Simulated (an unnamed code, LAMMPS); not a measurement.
# Settings and their price: Li+ TFSI- in tetrahydrofuran and diglyme at 350 K (88 atoms)

Density of this cell: 1.17 g/cm³. The cell holds 88 atoms: 22 C, 12 O, 44 H, 1 N, 2 S, 6 F and 1 Li. Cell: a = 9.985 Å, b = 9.985 Å, c = 9.985 Å, α = 90.0°, β = 90.0°, γ = 90.0°. 2 tetrahydrofuran, 2 diglyme, 1 Li+, 1 TFSI- placed at random, at 1.17 g/cm³; overlaps pushed apart, then 10 ps at 550 K with Joung-Cheatham ions (J. Phys. Chem. B 112, 9020 (2008)); MMFF94 bonds, angles, torsions, charges and radii (Halgren, J. Comput. Chem. 17, 490 (1996)) in harmonic and 12-6 forms; charges of ions scaled by 0.8. Snapshot after 30 ps at 350 K and fixed volume.

Geometry: as built.

Reference run: Kohn-Sham DFT, PBE+D3(BJ), PAW (set soft_2), plane waves (unnamed code), cutoff 420 eV, Γ point, fixed occupations.

| Quantity | Value |
| --- | --- |
| r.m.s. force component | 0.9527 eV/Å |
| pressure | 1.52 GPa |
| gap (highest filled to lowest empty level) | 4.075 eV |
| SCF cycles | 10 |
| time | 9.4 s on 4 threads of Arm Neoverse V2, shared host |

Q: Estimate how much each variant changes the results, and its time and memory.
- rPW86 exchange with PBE correlation+rVV10
- k-mesh 2×2×2
- own harder PAW set (1050 eV)
- support functions medium
- cutoff 500 eV
- cutoff 250 eV
- functional HSE06+D3(BJ)

Each row is set against the plane-wave reference (Kohn-Sham DFT, PBE+D3(BJ), PAW (set soft_2), plane waves; r.m.s. force component 0.953 eV/Å). Energies are set beside the reference only for runs with its functional, potentials and electron count. The program adds a Pulay correction for the finite basis to its stress, so pressure follows the cutoff otherwise than in a code without one. Times are for 4 threads of Arm Neoverse V2, shared host. The reference's time includes ELF and grids, which some other runs skip.

```csv
run,"Δ force, r.m.s. (meV/Å)",share of r.m.s. force (%),Δ energy (meV/atom),Δ pressure (GPa),Δ gap (eV),cycles,time,host memory (GiB)
reference,-,-,-,-,-,10,9.4 s,1.1
rPW86 exchange with PBE correlation+rVV10,136,14.3,-,0.696,-0.162,11,17 s,1.4
k-mesh 2×2×2,3.21,0.337,0.353,-0.0012,6.0e-4,10,65 s,4.8
own harder PAW set (1050 eV),9.42,0.989,-,0.0193,0.0064,16,50 s,3.8
support functions medium,5.44,0.571,-4.28,-0.0307,7.0e-4,16,2 min,2.5
cutoff 500 eV,4.28,0.449,-2.77,-0.0177,0.0014,10,10 s,1.3
cutoff 250 eV,333,35.0,646,2.52,-0.0581,11,5.1 s,0.64
functional HSE06+D3(BJ),302,31.7,-,-2.82,1.63,18,1.7 min,2.1
```

Among the changes of functional, dispersion, potentials or spin set against this reference, functional HSE06+D3(BJ) moves the forces most, by 302 meV/Å r.m.s. (32 %). Among numerical settings the force difference runs from 3.2 meV/Å (k-mesh 2×2×2) to 333 meV/Å (cutoff 250 eV). At 88 atoms the run with support functions medium takes roughly 13 times the time of plane waves (whose run also made extra analyses, so the like-for-like ratio is larger), in 16 SCF cycles against 10. In energy the support functions at preset levels lie below plane waves at 420 eV. Their grid holds more waves than that cutoff, so part of the difference is likely the reference's own basis error. The gap changes by +1.63 eV with HSE06 (besides, the parameters of the dispersion term change with the functional). 

[Logs are printed without paths, hosts, clocks, repeated set-up lines and the standing remarks that a program may print on its own settings, such as how far it seeks lower states.]

[Hosts, paths, dates, database ids (printed as entryN), source tags and the programs' standing remarks are cut or masked in the printed files.]

[The MMFF94 radii named for the starting cell were scaled by 0.96; in molecules described by MMFF94, hydrogen bound to N, O or S took a small fixed 12-6 site in their place.]
